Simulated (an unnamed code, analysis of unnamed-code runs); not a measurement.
# Migration in BaSiO3 (P2_12_12_1): V_O hop (2.7 Å), charge 0, part 4 of 4

How high is the barrier when O changes place in BaSiO3 (P2_12_12_1)? The case: V_O hop (2.7 Å), charge 0, in a cell of 40 host atoms with 1 O taken out.

unnamed code; plane-wave PAW DFT, PBEsol; nudged elastic band between two relaxed defect structures.

So far, barrier forward (eV): step 4 (nudged elastic band, charge 0) 2.44.

## 5. Single point at the top of the path, PBEsol

A single point at the top of the band gives the levels near the gap and the populations there.

This step: plane-wave PAW DFT, PBEsol; single point of a defect supercell on a structure of the PBEsol path.

q0.top.probe/input.yaml

```yaml
crystal:
  lattice:
    - [4.55150993, 5.57214019, 0.0]
    - [-4.55150993, 5.57214019, 0.0]
    - [0.0, 0.0, 12.45173061]
  atoms:
    - { symbol: Ba, position: [0.28063925, 0.54446281, 0.86684507] }
    - { symbol: Ba, position: [0.78381533, 0.0469445, 0.84476886] }
[... 2 atom lines left out ...]
    - { symbol: Ba, position: [0.28111293, -0.02613987, 0.63290311] }
    - { symbol: Ba, position: [0.76013393, 0.50840993, 0.63749146] }
[... 6 atom lines left out ...]
    - { symbol: Si, position: [0.30042503, 0.51952596, 0.56803322] }
[... 1 atom line left out ...]
    - { symbol: Si, position: [-0.01370065, 0.67420631, 0.42451333] }
    - { symbol: Si, position: [0.49683183, 0.19145083, 0.42651672] }
[... 7 atom lines left out ...]
    - { symbol: O, position: [0.18412772, 0.9418815, 0.82969476] }
    - { symbol: O, position: [0.71283182, 0.42617881, 0.83434505] }
[... 2 atom lines left out ...]
    - { symbol: O, position: [0.39455189, 0.58466012, 0.67844584] }
[... 3 atom lines left out ...]
    - { symbol: O, position: [0.15812832, 0.48488849, 0.45142154] }
[... 1 atom line left out ...]
    - { symbol: O, position: [0.46721177, 0.32367475, 0.53897637] }
    - { symbol: O, position: [0.95984122, 0.79208604, 0.54232064] }
[... 3 atom lines left out ...]
    - { symbol: O, position: [0.55422477, 0.72166794, 0.95258073] }
basis:
  ecutwfc: 420
  xc_grid: 2
hamiltonian:
  xc: pbesol
kpoints:
  mp_grid: { grid: [1, 1, 1], shift: [0.25, 0.25, 0.25] }
scf:
  occupations: { method: fixed }
  max_iter: 100
output:
  forces: true
  eigenvalues: true
  eigenstates: { localisation: true }
  populations: true
  write_density: true
  write_potential: true
  volumetric_format: npy
  elf: true
checkpoint:
  write: "../q0.top.probe.run"
  compress: false
  write_wavefunctions: false
  write_every: 100000
```

Run with:

```sh
$ dft run input.yaml --threads 4 --pin off --max-ram 7536MiB --backend cpu --events-out ev --progress --plain --runs-dir out
```

Numbers of over 12 decimals in the logs are rounded to 6 here.

Output:

```text
[...]
Crystal: 39 atoms, lattice volume = 631.593 Å³
Basis set: ecut = 420 eV, 12277 PW (Γ), exchange–correlation on 100×100×180 points (8 copies of the dense FFT grid, shifted against one another)
Bands: 164, of which v1, the nominal top of the filled ones, is band 125 counted from 1 (124 counted from 0)
Symmetry: 1 space group operations
[...]
k-points: 1
[...]
SCF iter   1: F=—  HF=-64827.448543 eV  |F-HF|=—  |Δ(HF+E_count)|=         —  Δρ=1.29e-2  dr2=1.05e0  ethr=1.77e-3  ⟨swp⟩=5.0  Hψ=633  notcnv=0  defer=37
[...]
SCF iter  11: F=-64827.156124 eV  HF=-64827.156124 eV  |F-HF|=2.86e-9  |Δ(HF+E_count)|=   7.91e-8  Δρ=2.09e-6  dr2=2.83e-8  ethr=4.00e-11  ⟨swp⟩=22.0  Hψ=1551  notcnv=0
SCF 1 converged in 11 iterations: F = -64827.156124 eV  dr2 = 2.83e-8
[...]
SCF converged after 11 iterations
Free energy (F): -64827.156124 eV
[...]
[... 1 atom left out ...]
  atom  15  Si    -0.01491662    -0.00484305    -0.02614036
  atom  16  Si     0.02712586     0.01047430    -0.02413183
  [... 11 atoms left out ...]
  atom  28  O     -0.01710411    -0.00179036    -0.01770959
  [... 3 atoms left out ...]
  atom  32  O     -0.00737781    -0.01621385    -0.00310172
  [... 1 atom left out ...]
  atom  34  O     -0.01972821    -0.00860743     0.00457732
  atom  35  O      0.00394277     0.01237219     0.01382405
  [... 4 atoms left out ...]
  max |Σ_I F_I| component: 2.87e-5 eV/Å
--- Band table (eV) ---
[...]
--- Löwdin populations: 39 sites ---
  site symbol       q [e]
     0     Ba      8.2275
     1     Ba      8.1936
  [... 2 atoms left out ...]
     4     Ba      8.2811
     5     Ba      8.2616
  [... 6 atoms left out ...]
    12     Si      3.0726
  [... 1 atom left out ...]
    14     Si      2.4996
    15     Si      2.4720
  [... 11 atoms left out ...]
    27      O      6.9814
  [... 3 atoms left out ...]
    31      O      6.8324
  [... 1 atom left out ...]
    33      O      6.7997
    34      O      6.8357
  [... 4 atoms left out ...]
  spilling = 0.015849 (of n_electrons = 250.000000)
[key lines of the parts left out:]
Fermi energy:    8.334062 eV
```

Wall time 11 s (4 threads of Arm Neoverse V1, shared host); peak memory 0.89 GiB.

Numbers from this step:

```
free energy : -64827.1561 eV
```

From eigenstates.tsv, first k-point; energies on the run's zero. The participation number counts the atoms that a state is spread over, of 39; bands count from 0.

```
spin  band  energy (eV)  occupation  participation  largest share on  share
both   119        5.289        2.00           11.9               O23   0.22
both   120        5.369        2.00           14.8               O20   0.13
both   121        5.391        2.00           13.5               O23   0.16
both   122        5.432        2.00           10.9               O17   0.17
both   123        5.465        2.00           12.2               O31   0.15
both   124        8.334        2.00            4.9              Si13   0.38
both   125        9.296        0.00            5.5              Si13   0.38
both   126       10.868        0.00           20.3              Si13   0.12
both   127       11.061        0.00           26.7               Ba1   0.08
both   128       11.152        0.00           25.6               Ba6   0.09
both   129       11.334        0.00           25.2               Ba6   0.09
```

Under PBEsol at one point at (¼, ¼, ¼), the highest filled state is spread over 5 of 39 atoms, and the lowest empty one, 0.96 eV above it, is spread over 5 of 39 atoms.

Löwdin populations of the atoms near the centre, and their excess over far atoms of the same element, which can also hold differences between inequivalent host sites (the log counts sites from 0):

```
atom  distance from the centre (Å)  electrons  excess
Si13                          0.81      3.073   0.591
 O28                          0.96      6.981   0.051
 O34                          2.13      6.800  -0.131
 O32                          2.55      6.832  -0.098
 Ba1                          2.94      8.228   0.034
 O35                          2.95      6.836  -0.095
 Ba5                          3.05      8.281   0.087
 Ba6                          3.25      8.262   0.068
```

Valence density in the ac plane at fractional y = 0.546, through the centre, with atoms of Ba and Si and O within 0.45 Å of it. It is the smooth field of the valence electrons, not physical close to the nuclei.

Ten steps, logarithmic in the rise over the least value, from '0' (0.0 e/Å³) to '9' (5.2 e/Å³), each cell a mean:
```
21123443211234444433
32346666422234323444
32467567632235544444
22467567631245654322
01246666421234542110
00023444432122332100
00011357864224554320
00112479985346766641
11223468874356656642
11234345542246766641
12344333331124555321
24555444321011222222
46887532211001345433
46887421222113589864
34554212344323689864
22221113455432456542
00000012455421122211
00000001233210000000
11000011111000000001
22111244321000000112
32212578742101122223
22113689853112454322
11012466542124676431
10001223221124566421
```
Columns run along a (7.2 Å), rows up along c (12.5 Å). Atoms in or near the plane, at fractional coordinates: Ba at (0.28, 0.87), Ba at (0.76, 0.64), Si at (0.76, 0.93), Si at (0.30, 0.57), O at (0.34, 0.11), O at (0.80, 0.40), O at (0.39, 0.68), O at (0.16, 0.45).

ELF in the ac plane at fractional y = 0.546, through the centre, with atoms of Ba and Si and O within 0.45 Å of it. It is the smooth field of the valence electrons, not physical close to the nuclei.

Ten even steps from '_' (0.01) to '@' (0.86), each cell a mean:
```
::..__::++++==--..__..::::::--==--------
++..::##@@@@@@@@**..__::::::..::..++****
==..==@@##..::%%@@==__..--++++--::==****
::..++@@##..::%%@@==__::++%%%%##--::::--
____==%%@@@@%%%%++..__::++####++::..____
______::------------..__..::::....______
________..--**%%@@@@**....==######**--__
__::====--++%%%%##@@##::++@@%%##@@@@##::
__--##%%**++##@@@@%%++::##@@==..**@@%%::
__::**@@%%==--++++==....**@@%%##@@@@**..
__..--++**====--==--..__::**%%%%##==..__
::==++****++==**++--..______........____
++%%@@%%%%**----::..______::++####**==::
==%%@@%%%%**::__......____==%%@@%%@@##--
::++****++::__..==****--..--%%@@%%%%%%==
..........____==##%%%%**::..++@@@@%%**--
______________--**####**::__..==++==::__
______________..::====--..______________
____________....________________________
::..____..++####**--..______________..::
--::..__--%%@@@@@@##--______::--..__..--
::..____++@@@@%%@@%%==____--##%%##--....
________--##%%%%%%++..__..++%%@@@@**::__
__________..::--::..____..--##@@%%++..__
```
Columns run along a (7.2 Å), rows up along c (12.5 Å). Atoms in or near the plane, at fractional coordinates: Ba at (0.28, 0.87), Ba at (0.76, 0.64), Si at (0.76, 0.93), Si at (0.30, 0.57), O at (0.34, 0.11), O at (0.80, 0.40), O at (0.39, 0.68), O at (0.16, 0.45).

Electrostatic potential energy in the ac plane at fractional y = 0.546, through the centre, with atoms of Ba and Si and O within 0.45 Å of it. With pseudopotentials it is smooth inside the atoms' cores, unlike the true potential.

Ten even steps from '0' (-36 eV) to '9' (12 eV), each cell a mean:
```
99988778999986212689
99864234789983000489
99731001489986212689
99731001489998778999
99864224799999999999
99988788999999999999
99999986579987656789
99999961039973112479
99998654469852000368
99983002689863112479
99972000589987656789
99876435899999999999
87326888999999999998
66336999999999942487
78889998877899821388
99999998755789987899
99999998766789999999
99999999888899999999
99999999999999999999
89999999999999999998
88999954699999999988
88999831499999999998
99999987899999857999
99999999999998767899
```
Columns run along a (7.2 Å; values clipped at the 3rd and 97th percentile), rows up along c (12.5 Å). Atoms in or near the plane, at fractional coordinates: Ba at (0.28, 0.87), Ba at (0.76, 0.64), Si at (0.76, 0.93), Si at (0.30, 0.57), O at (0.34, 0.11), O at (0.80, 0.40), O at (0.39, 0.68), O at (0.16, 0.45).

The distance between the highest filled and the lowest empty level goes from 3.30 eV at the start to 0.96 eV at the top.

## 6. What came out

```
barrier forward                         : 2.44 eV
barrier backward                        : 2.41 eV
end less start                          : 0.03 eV
hop length                              : 2.84 Å
band iterations, as the log counts them : 28
```

**Reading.** The top of the band lies 2.44 eV above the start and 2.41 eV above the end. With an assumed prefactor of 1e13 per second it gives one hop a second along this one path at about 940 K; whether such hops link up through the crystal wasn't checked. The order of the top as a saddle was not checked for all atoms, so a bent path could be lower. Keep in mind: one k-point off the zone centre stands for the whole zone; periodic copies of the defect are only 7.2 Å apart; spin–orbit coupling, which can matter with heavy atoms, is left out.

[Logs are printed without paths, hosts, clocks, repeated set-up lines and the standing remarks that a program may print on its own settings, such as how far it seeks lower states.]

[Hosts, paths, dates, database ids (printed as entryN), source tags and the programs' standing remarks are cut or masked in the printed files.]
